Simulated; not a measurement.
# ZrO2 (Pca2_1):V_O (site 1), thermodynamic levels from a 96-atom cell

Aim: at which Fermi levels does V_O (site 1) in ZrO2 (Pca2_1) change its charge? The model is a cell of 96 host atoms with 1 O taken out.

Method: place-levels on PBEsol runs: charge-transition levels and formation energies with image-charge correction and potential alignment at the atomic sites; PAW set soft_1.

## Step 1: The structure

The cell holds 95 atoms: 32 Zr and 63 O. Cell: a = 10.514 Å, b = 11.386 Å, c = 10.141 Å, α = 90.0°, β = 90.0°, γ = 62.5°. It derives from ZrO2 (space group Pca2_1). Nearest the centre at fractional (0.549, 0.535, 0.554): Zr79 at 2.03 Å, Zr77 at 2.15 Å, Zr4 at 2.15 Å, O91 at 2.53 Å, O42 at 2.72 Å, O90 at 2.72 Å, O48 at 2.81 Å, O61 at 2.82 Å.

Screening for the image-charge correction: ε∞ = (5.41, 5.73, 5.43), ε0 = (22.67, 29.02, 27.41), from a response run on this crystal (DFPT, PBEsol) at that run's own cell.

The cell's shortest repeat is 10.1 Å.

## Step 2: What was run first

Levels follow from differences of total energies between charge states, each relaxed by itself.

Each atom starts 0.05 Å or so off its site in a random direction. Forces are taken at one point at (¼, ¼, ¼). The cell holds 1 electron more than the neutral one, with a uniform background that keeps it neutral on the whole. The electron count is odd, so at least one spin is unpaired; this run locks the moment at 1 μB.

The sampling was tested on the host first: at the k-points planned (1x1x1 shifted 0.25 0.25 0.25) its energy lies 0.000 eV an atom from the dense-mesh value, under the bound of 0.02 eV set for this test; that bounds the host's error, not the defect's.

One state's input; the others differ in charge, spin, start and seed, and in occupations where the table says so.

Contents of qm1_M1.relax/input.yaml:

```yaml
crystal:
  lattice:
    - [10.51374464, 0.0, 0.0]
    - [5.25687232, 10.1001496, 0.0]
    - [0.0, 0.0, 10.14110943]
  atoms:
    - { symbol: Zr, position: [0.08243083, 0.86641349, 0.37366261] }
    - { symbol: Zr, position: [0.33243083, 0.36641349, 0.37366261] }
[... 1 atom line left out ...]
    - { symbol: Zr, position: [0.44884432, 0.63358651, 0.37366261] }
[... 7 atom lines left out ...]
    - { symbol: O, position: [0.45105873, 0.46502243, 0.30429929] }
[... 15 atom lines left out ...]
    - { symbol: Zr, position: [0.44884432, 0.63358651, 0.87366261] }
    - { symbol: Zr, position: [0.16756917, 0.63358651, 0.62366261] }
[... 2 atom lines left out ...]
    - { symbol: Zr, position: [0.30115568, 0.86641349, 0.62366261] }
    - { symbol: O, position: [0.2504575, 0.73094175, 0.75003859] }
[... 2 atom lines left out ...]
    - { symbol: O, position: [0.45105873, 0.46502243, 0.80429929] }
[... 3 atom lines left out ...]
    - { symbol: O, position: [0.48139925, 0.76905825, 0.75003859] }
[... 1 atom line left out ...]
    - { symbol: O, position: [0.33391885, 0.46502243, 0.55429929] }
[... 5 atom lines left out ...]
    - { symbol: O, position: [0.26860075, 0.73094175, 0.50003859] }
[... 1 atom line left out ...]
    - { symbol: Zr, position: [0.83243083, 0.36641349, 0.37366261] }
[... 10 atom lines left out ...]
    - { symbol: O, position: [0.66608115, 0.53497757, 0.30429929] }
[... 15 atom lines left out ...]
    - { symbol: Zr, position: [0.66756917, 0.63358651, 0.62366261] }
[... 1 atom line left out ...]
    - { symbol: Zr, position: [0.55115568, 0.36641349, 0.62366261] }
[... 5 atom lines left out ...]
    - { symbol: O, position: [0.66608115, 0.53497757, 0.80429929] }
[... 1 atom line left out ...]
    - { symbol: O, position: [0.73139925, 0.26905825, 0.75003859] }
[... 2 atom lines left out ...]
    - { symbol: O, position: [0.83391885, 0.46502243, 0.55429929] }
    - { symbol: O, position: [0.4995425, 0.76905825, 0.50003859] }
    - { symbol: O, position: [0.7495425, 0.26905825, 0.50003859] }
[... 1 atom line left out ...]
    - { symbol: O, position: [0.51860075, 0.23094175, 0.50003859] }
    - { symbol: O, position: [0.76860075, 0.73094175, 0.50003859] }
  host:
    repeats: [2, 1, 2]
    atoms:
      - { symbol: Zr, position: [0.16486166, 0.86641349, 0.74732522] }
      - { symbol: Zr, position: [0.66486166, 0.36641349, 0.74732522] }
      # ... 22 more atoms of the perfect host
total_charge: -1
basis:
  ecutwfc: 420
  xc_grid: 2
hamiltonian:
  xc: pbesol
  pseudopotentials: { kind: paw, paw: { folder: soft_1 }, xc_functional: pbe }
kpoints:
  mp_grid: { grid: [1, 1, 1], shift: [0.25, 0.25, 0.25] }
magnetization:
  spin_polarized: true
  initial_magnetization: 1
  spin_locking: { lock_magnetization: hard }
scf:
  occupations: { method: fixed }
  max_iter: 80
output:
  forces: true
  charged_corrections:
    epsilon: [5.41, 5.73, 5.43]
    static_epsilon: [22.67, 29.02, 27.41]
    defect_position: [0.548941, 0.534978, 0.554299]
relax:
  f_tol: 0.02
  max_steps: 80
  random_displacement: { amplitude: 0.05, seed: 9240 }
checkpoint:
  write: "../qm1_M1.relax.run"
  compress: false
  write_wavefunctions: true
  write_every: 100000
```

Command:

```console
$ dft run input.yaml --threads 8 --pin off --max-ram 15073MiB --backend cpu --events-out ev --progress --plain --runs-dir out
```

The relaxed structure is kept and the sampling changed to a 2×2×2 shifted mesh.

The run of this state that the levels use, under PBEsol:

Contents of qm1_M1.point/input.yaml:

```yaml
crystal:
  checkpoint: "../qm1_M1.relax.run"
  host: checkpoint
total_charge: -1
basis:
  ecutwfc: 420
  xc_grid: 2
hamiltonian:
  xc: pbesol
  pseudopotentials: { kind: paw, paw: { folder: soft_1 }, xc_functional: pbe }
kpoints:
  mp_grid: { grid: [2, 2, 2], shift: [0.5, 0.5, 0.5] }
magnetization:
  spin_polarized: true
  initial_magnetization: 1
  spin_locking: { lock_magnetization: hard }
scf:
  occupations: { method: fermi_dirac, width: 0.01 }
  max_iter: 80
output:
  forces: true
  eigenvalues: true
  charged_corrections:
    epsilon: [5.41, 5.73, 5.43]
    static_epsilon: [22.67, 29.02, 27.41]
    defect_position: [0.548941, 0.534978, 0.554299]
  eigenstates: { localisation: true }
  populations: true
  efg: {}
  band_densities: [{ bands: [v1, v1] }, { bands: [c1, c1] }]
  write_density: true
  write_potential: true
  volumetric_format: npy
checkpoint:
  read: "../qm1_M1.relax.run"
  write: "../qm1_M1.point.run"
  compress: false
  write_wavefunctions: false
  write_every: 100000
```

Relaxations under PBEsol at one point at (¼, ¼, ¼); times on 8 threads of Arm Neoverse V1, shared host:

```csv
charge,moment (μB),occupations,outcome,steps,largest displacement against the far atoms (Å),time
−1,1,fixed,converged,9,0.11,5.5 min
0,0,fixed,converged,6,0.09,1.8 min
+1,1,fixed,converged,5,0.17,3.2 min
+2,0,fixed,converged,6,0.34,1.9 min
```

Single points under PBEsol at a 2×2×2 shifted mesh; times on 8 threads of Arm Neoverse V1, shared host:

```csv
charge,moment (μB),occupations,outcome,time
−1,1,fermi-dirac,converged,4.5 min
0,0,fermi-dirac,converged,2.2 min
+1,1,fermi-dirac,converged,3.9 min
+2,0,fermi-dirac,converged,2.1 min
```

Distances (Å) from the ideal centre to the nearest atoms after relaxation with PBEsol:

```csv
charge,moment (μB),1.,2.,3.,4.,5.,6.
−1,1,Zr 1.96,Zr 2.12,Zr 2.16,O 2.46,O 2.63,O 2.69
0,0,Zr 2.05,Zr 2.18,Zr 2.18,O 2.45,O 2.64,O 2.68
+1,1,Zr 2.16,Zr 2.26,Zr 2.27,O 2.37,O 2.59,O 2.66
+2,0,O 2.20,Zr 2.29,Zr 2.35,Zr 2.37,O 2.44,O 2.56
```

## Step 3: Levels against the band edges, PBEsol

A charged cell interacts with its images and the background, and its potential has another zero than the host's. place-levels removes the first by a point-charge model, screened by the static dielectric constant since the ions have relaxed around the charge, and the second by comparing potentials at atoms far from the defect.

The host is a run of the defect-free crystal in the same cutoffs, grids and k-points, so that basis and sampling errors cancel in part in the differences. Its band edges come from a run of the primitive cell that searches the zone for them. The host is run in a cell of 24 atoms on a matching mesh. Chemical potentials are energies per atom of O (O2 molecule), run with the same functional and cutoff.

Contents of levels.point.yaml:

```yaml
host:
  run: host.point.run
  levels_from: { run: edges.point.run }
states: [qm1_M1.point.run, q0.point.run, qp1_M1.point.run, qp2.point.run]
geometry_from:
  qm1_M1.point.run: qm1_M1.relax.run
  q0.point.run: q0.relax.run
  qp1_M1.point.run: qp1_M1.relax.run
  qp2.point.run: qp2.relax.run
  host.point.run: host.relax.run
chemical_potentials:
  O:
    energy: -558.291301
    dataset: <sha256 of the dataset>
epsilon: [5.41, 5.73, 5.43]
static_epsilon: [22.67, 29.02, 27.41]
vertical:
  - { from: qm1_M1.point.run, to: qm1_M1.point_neutral.run }
  - { from: qp1_M1.point.run, to: qp1_M1.point_neutral.run }
  - { from: qp2.point.run, to: qp2.point_neutral.run }
```

Command:

```console
$ dft place-levels levels.point.yaml -- --threads 8 --pin off --max-ram 15073MiB
```

Numbers of over 12 decimals in the logs are rounded to 6 here.

The program printed:

```text
[... repeated set-up lines and file paths are left out, and long positions are rounded to six places ...]
(+2/+1) 2.635 eV above the valence edge, 1.228 eV under the conduction edge
(+1/0) 2.943 eV above the valence edge, 0.920 eV under the conduction edge
(0/-1) 3.746 eV above the valence edge, 0.117 eV under the conduction edge
formation energy of charge +2: +0.597 eV with the Fermi level at the valence edge
formation energy of charge +1: +3.231 eV with the Fermi level at the valence edge
formation energy of charge 0: +6.174 eV with the Fermi level at the valence edge
formation energy of charge -1: +9.920 eV with the Fermi level at the valence edge
vertical -1 to 0: no energy, since no alignment is typed
  the change from vertical[0].from (qm1_M1.point.run) to vertical[0].to (qm1_M1.point_neutral.run): by its potential at epsilon [5.41, 5.73, 5.43] it stands at 0.553 0.520 0.620, with an rms radius of about 3.0 Å (1.5 1.7 2.1 Å across the planes of the cell's [...]
vertical +1 to 0: no energy, since no alignment is typed
  the change from vertical[1].from (qp1_M1.point.run) to vertical[1].to (qp1_M1.point_neutral.run): by its potential at epsilon [5.41, 5.73, 5.43] it stands at 0.545 0.543 0.574, with an rms radius of about 2.6 Å (1.2 1.5 1.8 Å across the planes of the cell's [...]
vertical +2 to 0: no energy, since no alignment is typed
  the change from vertical[2].from (qp2.point.run) to vertical[2].to (qp2.point_neutral.run): by its potential at epsilon [5.41, 5.73, 5.43] it stands at 0.550 0.524 0.562, with an rms radius of about 3.8 Å (1.8 2.3 2.5 Å across the planes of the cell's [...]
  edges by pbesol of host.levels_from (edges.point.run), its mesh sampled to repeats of 26.28 Å (the valence edge +0.123 eV and the conduction edge -0.031 eV from those of the host's own run), gap 3.863 eV; the host is sampled to repeats of 22.77 Å
  the defect's cells are sampled to repeats of 22.77 Å, like sampling
  charge +2: -167647.4495 eV with its correction of +0.155 eV, at epsilon [22.67, 29.02, 27.41], aligned at sites: -0.0754 eV, mean over 49 atomic sites at or beyond 5.07 Å from the defect at [0.5489, 0.5350, 0.5543], with +0.000000 for the charge's moments [...]
  charge +1: -167633.6724 eV with its correction of +0.001 eV, at epsilon [22.67, 29.02, 27.41], aligned at sites: -0.0758 eV, mean over 49 atomic sites at or beyond 5.07 Å from the defect at [0.5489, 0.5350, 0.5543], with +0.000000 for the charge's moments [...]
  charge 0: +0.000 eV for its dipole among its images, +0.000 omitted
  charge -1: -167604.6992 eV with its correction of +0.125 eV, at epsilon [22.67, 29.02, 27.41], aligned at sites: -0.0482 eV, mean over 49 atomic sites at or beyond 5.07 Å from the defect at [0.5489, 0.5350, 0.5543], with -0.000666 for the charge's moments [...]
  of states[3] (qp2.point.run): it parts from the run at its places by a charge that spreads by about 2.5 Å along one vector (1.8 Å or more is wide), by its potential at epsilon [5.41, 5.73, 5.43], taken for that of held ions (one typed too small widens it), [...]
  of states[2] (qp1_M1.point.run): it parts from the run at its places by a charge that spreads by about 1.8 Å along one vector (1.8 Å or more is wide), by its potential at epsilon [5.41, 5.73, 5.43], taken for that of held ions (one typed too small widens [...]
  of states[0] (qm1_M1.point.run): it parts from the run at its places by a charge that spreads by about 2.1 Å along one vector (1.8 Å or more is wide), by its potential at epsilon [5.41, 5.73, 5.43], taken for that of held ions (one typed too small widens [...]
  of vertical[0].from (qm1_M1.point.run): its displacements don't fall off away from the defect: farther atoms stand 0.016 Å off the host's places. [...]
  of vertical[0].to (qm1_M1.point_neutral.run): its displacements don't fall off away from the defect: farther atoms stand 0.016 Å off the host's places. [...]
  of vertical[1].from (qp1_M1.point.run): stability_check_not_made; [...]
  of vertical[2].from (qp2.point.run): it parts from the run at its places by a charge that spreads by about 2.5 Å along one vector (1.8 Å or more is wide), by its potential at epsilon [5.41, 5.73, 5.43], taken for that of held ions (one typed too small [...]
  vertical[2].to (qp2.point_neutral.run): levels filled in part (TS 0.004 eV): its energy is of no whole electron's
```

It took 0.68 s on 8 threads of Arm Neoverse V1, shared host.

Levels between the charges placed, in eV above the valence top:

```csv
,gap (eV),(+2/+1),(+1/0),(0/−1)
PBEsol,3.86,2.63,2.94,3.75
```

Corrections by state:

```csv
charge,moment (μB),image terms and alignment (eV),band filling (eV),ε used,"over the lowest of its charge, as the program ranks them, band filling apart (eV)"
+2,0.0,0.155,-,"principal values (22.67, 27.41, 29.02)",0.000
+1,1.0,0.001,-,"principal values (22.67, 27.41, 29.02)",0.000
0,0.0,0.000,-,-,0.000
−1,1.0,0.125,-,"principal values (22.67, 27.41, 29.02)",0.000
```

The charged structures listed were also run neutral, and place-levels reads from each pair, by the potential or the spins, how wide the charge is by which they differ; that can be the carrier of either run.

```csv
charge,rms radius (Å),spread where it is widest against the cell (Å),wide from (Å),reading
+2,3.8,2.47,1.76,wide
+1,2.6,1.82,1.76,wide
−1,3.0,2.10,1.76,wide
```

The neutral runs of these pairs need not share the spin of the lowest neutral state, and very wide values only mean spread over the cell.

From the program's caveats on the states, each cut to its opening words:

- charge +2: it parts from the run at its places by a charge that spreads by about 2.5 Å along one vector (1.8 Å or more is wide), by its potential at epsilon [5.41, 5.73, [...]
- charge +1 (1 μB): it parts from the run at its places by a charge that spreads by about 1.8 Å along one vector (1.8 Å or more is wide), by its potential at epsilon [5.41, 5.73, [...]
- charge +1 (1 μB): flagged: stability check not made
- charge −1 (1 μB): it parts from the run at its places by a charge that spreads by about 2.1 Å along one vector (1.8 Å or more is wide), by its potential at epsilon [5.41, 5.73, [...]
- charge −1 (1 μB): its displacements don't fall off away from the defect: farther atoms stand 0.016 Å off the host's places

The host's formation energy from the elements is -3.504 eV per atom; it sets how far the chemical potentials can move.

Limit set by the element alone; other compounds of these elements are not counted. Chemical potentials from the elements' reference states: O 0.00 eV, Zr -10.51 eV. Formation energies (O-rich), with the Fermi level at the valence top and at the conduction bottom (gap 3.86 eV):

```csv
charge,at valence top (eV),at conduction bottom (eV),correction included (eV)
+2,0.60,8.32,0.16
+1,3.23,7.09,0.00
0,6.17,6.17,0.00
−1,9.92,6.06,0.12
```

(Fermi level (eV), lowest formation energy (eV)): (0.00, 0.60), (0.35, 1.30), (0.70, 2.00), (1.05, 2.70), (1.40, 3.40), (1.75, 4.11), (2.11, 4.81), (2.46, 5.52), (2.81, 6.04), (3.16, 6.17), (3.51, 6.17), (3.86, 6.06)

Limit set by the element alone; other compounds of these elements are not counted. Chemical potentials from the elements' reference states: Zr 0.00 eV, O -5.26 eV. Formation energies (Zr-rich), with the Fermi level at the valence top and at the conduction bottom (gap 3.86 eV):

```csv
charge,at valence top (eV),at conduction bottom (eV),correction included (eV)
+2,-4.66,3.07,0.16
+1,-2.02,1.84,0.00
0,0.92,0.92,0.00
−1,4.66,0.80,0.12
```

| Fermi level (eV) | lowest formation energy (eV) |
| --- | --- |
| 0.00 | -4.66 |
| 0.35 | -3.96 |
| 0.70 | -3.26 |
| 1.05 | -2.55 |
| 1.40 | -1.85 |
| 1.75 | -1.15 |
| 2.11 | -0.44 |
| 2.46 | 0.26 |
| 2.81 | 0.79 |
| 3.16 | 0.92 |
| 3.51 | 0.92 |
| 3.86 | 0.80 |

## Step 4: Effect of the sampling

The relaxations' own energies give the levels at their sampling, for comparison.

Contents of levels.relax_mesh.yaml:

```yaml
host:
  run: host.relax.run
  levels_from: { run: edges.relax.run }
states: [qm1_M1.relax.run, q0.relax.run, qp1_M1.relax.run, qp2.relax.run]
chemical_potentials:
  O:
    energy: -558.291301
    dataset: <sha256 of the dataset>
```

Command:

```console
$ dft place-levels levels.relax_mesh.yaml -- --threads 8 --pin off --max-ram 15073MiB
```

The program printed:

```text
(+2/+1) 2.634 eV above the valence edge, 1.229 eV under the conduction edge
(+1/0) 2.940 eV above the valence edge, 0.922 eV under the conduction edge
(0/-1) 3.748 eV above the valence edge, 0.114 eV under the conduction edge
formation energy of charge +2: +0.590 eV with the Fermi level at the valence edge
formation energy of charge +1: +3.224 eV with the Fermi level at the valence edge
formation energy of charge 0: +6.164 eV with the Fermi level at the valence edge
formation energy of charge -1: +9.913 eV with the Fermi level at the valence edge
  edges by pbesol of host.levels_from (edges.relax.run), its mesh sampled to repeats of 26.28 Å (the valence edge +0.122 eV and the conduction edge -0.041 eV from those of the host's own run), gap 3.863 eV; the host is sampled to repeats of 11.39 Å
[... the lines on each state left out ...]
```

The job ended after 0.22 s (8 threads).

Levels between neighbouring charges, in eV above the valence top:

```csv
,gap (eV),(+2/+1),(+1/0),(0/−1)
"one point at (¼, ¼, ¼)",3.86,2.63,2.94,3.75
a 2×2×2 shifted mesh,3.86,2.63,2.94,3.75
```

Going from one point at (¼, ¼, ¼) to a 2×2×2 shifted mesh moves the levels that carry no band-filling term by up to 0.00 eV and formation energies against the elements by up to 0.01 eV.

## Step 5: Outcome

```yaml
gap_of_the_host: 3.86 eV (PBEsol)
level_plus_2_plus_1: 2.63 eV above the valence top
level_plus_1_over_0: 2.94 eV above the valence top
level_0_minus_1: 3.75 eV above the valence top
lowest_of_the_charges_placed_just_above_the_valence_top_0p02_ev: +2
lowest_of_the_charges_placed_just_below_the_conduction_bottom_0p02_ev: −1
lowest_formation_energy_at_mid_gap_of_the_charges_run_o_rich: 4.46 eV
lowest_formation_energy_at_mid_gap_of_the_charges_run_zr_rich: -0.80 eV
```

In words: Of the charges placed (−1, 0, +1 and +2), the lowest changes at 2.63 eV (+2/+1), 2.94 eV (+1/0) and 3.75 eV (0/−1) above the valence top, in a gap of 3.86 eV. (0/−1) lies nearer to a band edge than the share of the finite-size correction in it (0.12 eV), and that correction holds for a localised charge alone. (0/−1) lies 0.12 eV from a band edge, less than the doubt on such levels. Charges above +2 and below −1 were not placed, so these runs say nothing of levels that involve them. States placed: +2 at 0 μB; +1 at 1 μB; 0 at 0 μB; −1 at 1 μB. Other spin states or structures, where not listed, weren't placed. Going from one point at (¼, ¼, ¼) to a 2×2×2 shifted mesh moves the levels that carry no band-filling term by up to 0.00 eV and formation energies against the elements by up to 0.01 eV. Keep in mind: PBEsol makes the gap too small and tends to spread out bound carriers; where a gas molecule sets a chemical potential or the host's formation energy, its binding is uncorrected.

[Logs are printed without paths, hosts, clocks, repeated set-up lines and the standing remarks that a program may print on its own settings, such as how far it seeks lower states.]

[Hosts, paths, dates, database ids (printed as entryN), source tags and the programs' standing remarks are cut or masked in the printed files.]

[Where a table of states has a column of steps, it counts the stored structures, which are thinned; the runs took as many ionic steps or more.]

[A defect's name tells the site on which it was built; relaxed atoms can leave that site.]

[For some hosts the program warned that the k-mesh of the response run may be too coarse for force constants and the static dielectric constant; such warnings are not shown here.]
